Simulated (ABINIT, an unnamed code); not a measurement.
# LiH2N (P-42_1m): G0W0 on several meshes in ABINIT

Wanted: mesh dependence and cost of G0W0 for LiH2N (P-42_1m).

Program: ABINIT 10.8.3. Level of theory: LDA and many-body steps on it, plane waves. Results are calculated unless marked as measured.

## 1. Starting point

It takes space group P-42_1m (No. 113, tetragonal). Conventional cell: a = 3.550 Å, b = 3.550 Å, c = 4.748 Å, α = 90.00°, β = 90.00°, γ = 90.00°. Li has 4 N at 2.06 Å nearest. Nearest to H lie 1 N at 1.02 Å. Nearest to N lie 2 H at 1.02 Å and 4 Li at 2.06 Å. Farther neighbours and most contacts between anions are not listed.

The cell and positions are those that the Materials Project relaxed with its own functionals (PBE, PBE+U or r2SCAN), kept fixed.

## 2. Empty states on the mesh, 4×4×2 mesh, 115 bands

This step: ABINIT 10.8.3; DFT, LDA, plane waves, norm-conserving pseudopotentials.

The sums over transitions need many empty states on a uniform mesh; this step solves for them.

File run.abi:

```
acell 3*1.0 Angstrom
rprim 
  3.549629640000 0.000000000000 0.000000000000
  0.000000000000 3.549629640000 0.000000000000
  0.000000000000 0.000000000000 4.747717750000
ntypat 3
znucl 3 1 7
natom 8
typat 1 1 2 2 2 2 3 3
xred 
  0.500000000000 0.500000000000 0.000000000000
  0.000000000000 0.000000000000 0.000000000000
  0.155680380000 0.655680380000 0.640877360000
  0.344319620000 0.155680380000 0.359122640000
  0.844319620000 0.344319620000 0.640877360000
  0.655680380000 0.844319620000 0.359122640000
  0.000000000000 0.500000000000 0.780522380000
  0.500000000000 0.000000000000 0.219477620000
pp_dirpath "pseudos"
pseudos "Li.upf, H.upf, N.upf"
ecut 36
ngkpt 4 4 2
nshiftk 1
shiftk 0 0 0
kptopt 1
chksymbreak 0
irdden 1
istwfk *1
nband 115
prtvol 0
optdriver 6
gwr_task "HDIAGO"
paral_kgb 0
occopt 1
indata_prefix "in"
outdata_prefix "out"
tmpdata_prefix "tmp"
```

Started as:

```console
$ OMP_NUM_THREADS=1 mpirun -n 4 abinit run.abi > log
```

Numbers of over 12 decimals in the logs are rounded to 6 here.

Output:

```text
.Version 10.8.3 of ABINIT. v10.8.2 released Aug 2026.

 Symmetries : space group P-4 2_1 m (#113); Bravais tP (primitive tetrag.)
[... echo of the input left out ...]
== DATASET  1 ==================================================================
-   mpi_nproc: 4, omp_nthreads: 1 (-1 if OMP is not activated)

--- !DatasetInfo
iteration_state: {dtset: 1, }
dimensions: {natom: 8, nkpt: 12, mband: 115, nsppol: 1, nspinor: 1, nspden: 1, mpw: 4184, }
cutoff_energies: {ecut:  36.0, pawecutdg:  -1.0, }
[...]
Direct band gap semiconductor
 Fundamental gap:     3.308 (eV)
   VBM:    -0.200 (eV) at k: [ 0.0000E+00,  0.0000E+00,  0.0000E+00]
   CBM:     3.108 (eV) at k: [ 0.0000E+00,  0.0000E+00,  0.0000E+00]
 Direct gap:         3.308 (eV) at k: [ 0.0000E+00,  0.0000E+00,  0.0000E+00]

== END DATASET(S) ==============================================================
================================================================================

 -outvars: echo values of variables after computation  --------
           etotal      0.0000000000E+00
            nband         115
             nkpt          12
          spgroup         113
 [... the other variables as echoed above ...]

 Calculation completed.
```

Wall time 2.8 min (4 MPI ranks of Intel Xeon Platinum 8259CL at 2.50GHz (Skylake/Cascade Lake), shared host); peak memory 4 GiB.

This step gave:

```
gap                                                           : 3.308 eV
k of the valence top                                          : 0, 0, 0
k of the conduction bottom                                    : 0, 0, 0
least direct gap                                              : 3.308 eV
k points computed                                             : 12
lowest point of the top converged band, above the valence top : 72.5605 eV
```

On this mesh the gap is 3.308 eV.

The density comes from a self-consistent run that is not shown.

## 3. Screening, 4×4×2 mesh, 49 bands, screening to 114.3 eV

The RPA dielectric matrix is built and inverted for each q.

This step: RPA screening on LDA, plane waves, norm-conserving pseudopotentials.

run.abi, as its differences from that of step 2:

```diff
@@ -26,10 +26,11 @@
 chksymbreak 0
-irdden 1
 istwfk *1
-nband 115
-prtvol 0
-optdriver 6
-gwr_task "HDIAGO"
-paral_kgb 0
 occopt 1
+irdwfk 1
+optdriver 3
+nband 49
+ecuteps 4.2
+inclvkb 2
+awtr 1
+symchi 1
 indata_prefix "in"
```

Output:

```text
.Version 10.8.3 of ABINIT. v10.8.2 released Aug 2026.

 Symmetries : space group P-4 2_1 m (#113); Bravais tP (primitive tetrag.)
[... echo of the input left out ...]
== DATASET  1 ==================================================================
-   mpi_nproc: 4, omp_nthreads: 1 (-1 if OMP is not activated)

--- !DatasetInfo
iteration_state: {dtset: 1, }
dimensions: {natom: 8, nkpt: 12, mband: 49, nsppol: 1, nspinor: 1, nspden: 1, mpw: 4184, }
cutoff_energies: {ecut:  36.0, pawecutdg:  -1.0, }
electrons: {nelect:   2.00000000E+01, charge:   0.00000000E+00, occopt:   1.00000000E+00, tsmear:   1.00000000E-02, }

 SCREENING: Calculation of the susceptibility and dielectric matrices

 Based on a program developped by R.W. Godby, V. Olevano, G. Onida, and L. Reining.
 Incorporated in ABINIT by V. Olevano, G.-M. Rignanese, and M. Torrent.
.Using double precision arithmetic ; gwpc =  8

[... cell and pseudopotentials left out ...]
--------------------------------------------------------------------------------

 ==== K-mesh for the wavefunctions ====
 Number of points in the irreducible wedge :    12
[... list of points left out ...]
 Together with  8 symmetry operations and time-reversal symmetry
 yields    32 points in the full Brillouin Zone.

 ==== Q-mesh for the screening function ====
 Number of points in the irreducible wedge :    12
[... list of points left out ...]
 Together with  8 symmetry operations and time-reversal symmetry
 yields    32 points in the full Brillouin Zone.

 setmesh: FFT mesh size selected  =    30x   30x   36
          total number of points  =        32400

 vcoul_init : cutoff-mode = AUXILIARY_FUNCTION
 q-points for optical limit:   1
     1)      0.000010    0.000020    0.000030

- screening: taking advantage of time-reversal symmetry
- Maximum band index for partially occupied states nbvw = 10
- Remaining bands to be divided among processors   nbcw = 39
- Number of bands treated by each node ~9

 Number of electrons calculated from density =   20.0000; Expected =   20.0000
 average of density, n =  0.049543
 r_s =    1.6891
 omega_plasma =   21.4707 [eV]

 calculating chi0 at frequencies [eV] :
  1    0.000000E+00    0.000000E+00
  2    0.000000E+00    2.147073E+01

--------------------------------------------------------------------------------
  q-point number  1        q = ( 0.000000, 0.000000, 0.000000) [r.l.u.]
--------------------------------------------------------------------------------
[... chi0 elements left out ...]
 For q-point:  0.000010 0.000020 0.000030
  dielectric constant =   2.7924
  dielectric constant without local fields =   3.1065

  Average fulfillment of the sum rule on Im[epsilon] for q-point    1 :     49.34  [%]
[... wings left out ...]
  q-point number  2        q = ( 0.250000, 0.000000, 0.000000) [r.l.u.]
--------------------------------------------------------------------------------
[... chi0 elements left out ...]
  Average fulfillment of the sum rule on Im[epsilon] for q-point    2 :     64.72  [%]

 [... 10 further q-points ...]
```

Wall time 25 s (4 MPI ranks); peak memory 0.89 GiB; 99 s of CPU time.

This step gave:

- ε∞ with local fields, on this mesh, along the program's q direction: 2.792
- the same without local fields: 3.107
- plasma frequency: 21.47 eV
- plane waves in the screening matrix: 157

Local fields lower ε∞ by 10 %. On a Γ-centred mesh this coarse the value itself is usually too large, while a short band sum pulls it down.

## 4. 4×4×2

The self-energy is evaluated for the states that the input lists, and the levels follow from it, in one-shot runs by the linearised quasiparticle equation.

This step: G0W0 on LDA, plane waves, norm-conserving pseudopotentials.

run.abi, as its differences from that of step 3:

```diff
@@ -29,8 +29,15 @@
 irdwfk 1
-optdriver 3
+optdriver 4
 nband 49
+gwcalctyp 0
+ecutsigx 36
+symsigma 1
+nkptgw 1
+kptgw 
+  0.0000000000 0.0000000000 0.0000000000
+bdgw 
+  9 12
 ecuteps 4.2
-inclvkb 2
-awtr 1
-symchi 1
+irdscr 1
+ppmodel 1
 indata_prefix "in"
```

Output:

```text
.Version 10.8.3 of ABINIT. v10.8.2 released Aug 2026.

 Symmetries : space group P-4 2_1 m (#113); Bravais tP (primitive tetrag.)
[... echo of the input left out ...]
== DATASET  1 ==================================================================
-   mpi_nproc: 4, omp_nthreads: 1 (-1 if OMP is not activated)

--- !DatasetInfo
iteration_state: {dtset: 1, }
dimensions: {natom: 8, nkpt: 12, mband: 49, nsppol: 1, nspinor: 1, nspden: 1, mpw: 4184, }
cutoff_energies: {ecut:  36.0, pawecutdg:  -1.0, }
electrons: {nelect:   2.00000000E+01, charge:   0.00000000E+00, occopt:   1.00000000E+00, tsmear:   1.00000000E-02, }

 SIGMA: Calculation of the GW corrections

 Based on a program developped by R.W. Godby, V. Olevano, G. Onida, and L. Reining.
 Incorporated in ABINIT by V. Olevano, G.-M. Rignanese, and M. Torrent.
.Using double precision arithmetic ; gwpc =  8

[... cell and pseudopotentials left out ...]
--------------------------------------------------------------------------------

 ==== K-mesh for the wavefunctions ====
 Number of points in the irreducible wedge :    12
[... list of points left out ...]
 Together with  8 symmetry operations and time-reversal symmetry
 yields    32 points in the full Brillouin Zone.

 ==== Q-mesh for screening function ====
 Number of points in the irreducible wedge :    12
[... list of points left out ...]
 Together with  8 symmetry operations and time-reversal symmetry
 yields    32 points in the full Brillouin Zone.

 vcoul_init : cutoff-mode = AUXILIARY_FUNCTION
 q-points for optical limit:   1
     1)      0.000010    0.000020    0.000030
 setmesh: FFT mesh size selected  =    40x   40x   50
          total number of points  =        80000

 Number of electrons calculated from density =   20.0000; Expected =   20.0000
 average of density, n =  0.049543
 r_s =    1.6891
 omega_plasma =   21.4707 [eV]

 === KS Band Gaps ===
  >>>> For spin  1
   Minimum direct gap =   3.3082 [eV], located at k-point      :   0.0000  0.0000  0.0000
   Fundamental gap    =   3.3082 [eV], Top of valence bands at :   0.0000  0.0000  0.0000
                                       Bottom of conduction at :   0.0000  0.0000  0.0000
 SIGMA fundamental parameters:
 PLASMON POLE MODEL  1
 number of plane-waves for SigmaX                 4173
 number of plane-waves for SigmaC and W            157
 number of plane-waves for wavefunctions          4173
 number of bands                                    49
 number of independent spin polarizations            1
 number of spinorial components                      1
 number of k-points in IBZ                          12
 number of q-points in IBZ                          12
 number of symmetry operations                       8
 number of k-points in BZ                           32
 number of q-points in BZ                           32
 number of frequencies for dSigma/dE                 9
 frequency step for dSigma/dE [eV]                0.25
 number of omega for Sigma on real axis              0
 max omega for Sigma on real axis  [eV]           0.00
 zcut for avoiding poles [eV]                     0.10

 EPSILON^-1 parameters (SCR file):
 dimension of the eps^-1 matrix on file            157
 dimension of the eps^-1 matrix used               157
 number of plane-waves for wavefunctions          4173
 number of bands                                    49
 number of q-points in IBZ                          12
 number of frequencies                               2
 number of real frequencies                          1
 number of imag frequencies                          1

 matrix elements of self-energy operator (all in [eV])

 Perturbative Calculation

--- !SelfEnergy_ee
iteration_state: {dtset: 1, }
kpoint     : [   0.000,    0.000,    0.000, ]
spin       : 1
KS_gap     :    3.308
QP_gap     :    5.564
Delta_QP_KS:    2.256
data: !SigmaeeData |
     Band     E0 <VxcDFT>   SigX SigC(E0)      Z dSigC/dE  Sig(E)    E-E0       E
        9  -0.200 -15.852 -20.254   3.422   0.795  -0.258 -16.630  -0.778  -0.978
       10  -0.200 -15.852 -20.254   3.422   0.795  -0.258 -16.630  -0.778  -0.978
       11   3.108 -10.318  -5.653  -2.914   0.844  -0.185  -8.840   1.478   4.586
       12   4.922  -7.800  -3.051  -3.117   0.858  -0.166  -6.400   1.400   6.322

== END DATASET(S) ==============================================================
================================================================================

 -outvars: echo values of variables after computation  --------
           etotal      0.0000000000E+00
            nband          49
             nkpt          12
          spgroup         113
 [... the other variables as echoed above ...]

 Calculation completed.
```

Run time: 5 s. Hardware: 4 MPI ranks; peak memory 0.64 GiB; 19 s of CPU time.

This step gave:

| Property | Result |
| --- | --- |
| G0W0 gap on the points computed | 5.564 eV |
| starting gap on the mesh | 3.308 eV |
| k of the valence top | 0, 0, 0 |
| k of the conduction bottom | 0, 0, 0 |
| Z at the valence top | 0.795 |
| Z at the conduction bottom | 0.844 |
| least direct G0W0 gap on the computed points | 5.564 eV |

The gap on the mesh goes from 3.31 eV to 5.56 eV, a correction of +2.26 eV.

## 5. Empty states on the mesh, 2×2×2 mesh, 53 bands

This step: DFT, LDA, plane waves, norm-conserving pseudopotentials.

run.abi, as its differences from that of step 4:

```diff
@@ -21,3 +21,3 @@
 ecut 36
-ngkpt 4 4 2
+ngkpt 2 2 2
 nshiftk 1
@@ -26,18 +26,10 @@
 chksymbreak 0
+iscf -2
+irdden 1
 istwfk *1
-occopt 1
-irdwfk 1
-optdriver 4
-nband 49
-gwcalctyp 0
-ecutsigx 36
-symsigma 1
-nkptgw 1
-kptgw 
-  0.0000000000 0.0000000000 0.0000000000
-bdgw 
-  9 12
-ecuteps 4.2
-irdscr 1
-ppmodel 1
+nband 53
+nbdbuf 4
+tolwfr 1e-09
+nstep 60
+prtvol 0
 indata_prefix "in"
```

Output:

```text
.Version 10.8.3 of ABINIT. v10.8.2 released Aug 2026.

 Symmetries : space group P-4 2_1 m (#113); Bravais tP (primitive tetrag.)
[... echo of the input left out ...]
== DATASET  1 ==================================================================
-   mpi_nproc: 4, omp_nthreads: 1 (-1 if OMP is not activated)

--- !DatasetInfo
iteration_state: {dtset: 1, }
dimensions: {natom: 8, nkpt: 6, mband: 53, nsppol: 1, nspinor: 1, nspden: 1, mpw: 4184, }
cutoff_energies: {ecut:  36.0, pawecutdg:  -1.0, }
[...]
0.89028    0.94699    1.07653    1.08137    1.08137    1.14777    1.14777    1.15743
   1.19181    1.30541    1.31535    1.31535    1.41029    1.42401    1.44295    1.44295
   1.47861    1.51157    1.56341    1.56341    1.60231
 prteigrs : prtvol=0 or 1, do not print more k-points.

== END DATASET(S) ==============================================================
================================================================================

 -outvars: echo values of variables after computation  --------
            nband          53
             nkpt           6
          spgroup         113
 [... the other variables as echoed above ...]

 Calculation completed.
```

Elapsed: 13 s, on 4 MPI ranks; peak memory 0.31 GiB; 52 s of CPU time.

This step gave:

```
gap                                                           : 3.308 eV
k of the valence top                                          : 0, 0, 0
k of the conduction bottom                                    : 0, 0, 0
least direct gap                                              : 3.308 eV
k points computed                                             : 6
lowest point of the top converged band, above the valence top : 37.53 eV
```

On this mesh the gap is 3.308 eV.

## 6. Screening, 2×2×2 mesh, 49 bands, screening to 114.3 eV

This step: RPA screening on LDA, plane waves, norm-conserving pseudopotentials.

run.abi, as its differences from that of step 5:

```diff
@@ -26,10 +26,11 @@
 chksymbreak 0
-iscf -2
-irdden 1
 istwfk *1
-nband 53
-nbdbuf 4
-tolwfr 1e-09
-nstep 60
-prtvol 0
+occopt 1
+irdwfk 1
+optdriver 3
+nband 49
+ecuteps 4.2
+inclvkb 2
+awtr 1
+symchi 1
 indata_prefix "in"
```

Output:

```text
.Version 10.8.3 of ABINIT. v10.8.2 released Aug 2026.

 Symmetries : space group P-4 2_1 m (#113); Bravais tP (primitive tetrag.)
[... echo of the input left out ...]
== DATASET  1 ==================================================================
-   mpi_nproc: 4, omp_nthreads: 1 (-1 if OMP is not activated)

--- !DatasetInfo
iteration_state: {dtset: 1, }
dimensions: {natom: 8, nkpt: 6, mband: 49, nsppol: 1, nspinor: 1, nspden: 1, mpw: 4184, }
cutoff_energies: {ecut:  36.0, pawecutdg:  -1.0, }
electrons: {nelect:   2.00000000E+01, charge:   0.00000000E+00, occopt:   1.00000000E+00, tsmear:   1.00000000E-02, }

 SCREENING: Calculation of the susceptibility and dielectric matrices

 Based on a program developped by R.W. Godby, V. Olevano, G. Onida, and L. Reining.
 Incorporated in ABINIT by V. Olevano, G.-M. Rignanese, and M. Torrent.
.Using double precision arithmetic ; gwpc =  8

[... cell and pseudopotentials left out ...]
--------------------------------------------------------------------------------

 ==== K-mesh for the wavefunctions ====
 Number of points in the irreducible wedge :     6
[... list of points left out ...]
 Together with  8 symmetry operations and time-reversal symmetry
 yields     8 points in the full Brillouin Zone.

 ==== Q-mesh for the screening function ====
 Number of points in the irreducible wedge :     6
[... list of points left out ...]
 Together with  8 symmetry operations and time-reversal symmetry
 yields     8 points in the full Brillouin Zone.

 setmesh: FFT mesh size selected  =    30x   30x   36
          total number of points  =        32400

 vcoul_init : cutoff-mode = AUXILIARY_FUNCTION
 q-points for optical limit:   1
     1)      0.000010    0.000020    0.000030

- screening: taking advantage of time-reversal symmetry
- Maximum band index for partially occupied states nbvw = 10
- Remaining bands to be divided among processors   nbcw = 39
- Number of bands treated by each node ~9

 Number of electrons calculated from density =   20.0000; Expected =   20.0000
 average of density, n =  0.049543
 r_s =    1.6891
 omega_plasma =   21.4707 [eV]

 calculating chi0 at frequencies [eV] :
  1    0.000000E+00    0.000000E+00
  2    0.000000E+00    2.147073E+01

--------------------------------------------------------------------------------
  q-point number  1        q = ( 0.000000, 0.000000, 0.000000) [r.l.u.]
--------------------------------------------------------------------------------
[... chi0 elements left out ...]
 For q-point:  0.000010 0.000020 0.000030
  dielectric constant =   3.1307
  dielectric constant without local fields =   3.4649

  Average fulfillment of the sum rule on Im[epsilon] for q-point    1 :     49.01  [%]
[... wings left out ...]
  q-point number  2        q = ( 0.500000, 0.000000, 0.000000) [r.l.u.]
--------------------------------------------------------------------------------
[... chi0 elements left out ...]
  Average fulfillment of the sum rule on Im[epsilon] for q-point    2 :     57.89  [%]

 [... 4 further q-points ...]
```

The job ended after 7.3 s (4 MPI ranks; peak memory 0.62 GiB).

This step gave:

- ε∞ with local fields, on this mesh, along the program's q direction: 3.131
- the same without local fields: 3.465
- plasma frequency: 21.47 eV
- plane waves in the screening matrix: 157

(Continued in part 2 of 2.)

[Paths, hosts, dates, memory and timing lines, banners, echoed tables and standing remarks are left out of the program output.]

[Logs are printed without paths, hosts, clocks, repeated set-up lines and the standing remarks that a program may print on its own settings, such as how far it seeks lower states.]

[Runs of the session that timed out or met a known fault of the program may be left out.]

[Hosts, paths, dates, database ids (printed as entryN), source tags and the programs' standing remarks are cut or masked in the printed files.]

[G0W0 gaps are taken among the corrected bands and points alone; a level outside them can change the order at an edge.]

[Where the unnamed code stands beside ABINIT at settings called matched, ABINIT's density can come from a denser mesh and the files from another edition; pairs whose starting gaps differed by over 0.03 eV were left out, so agreement reads better than it is.]
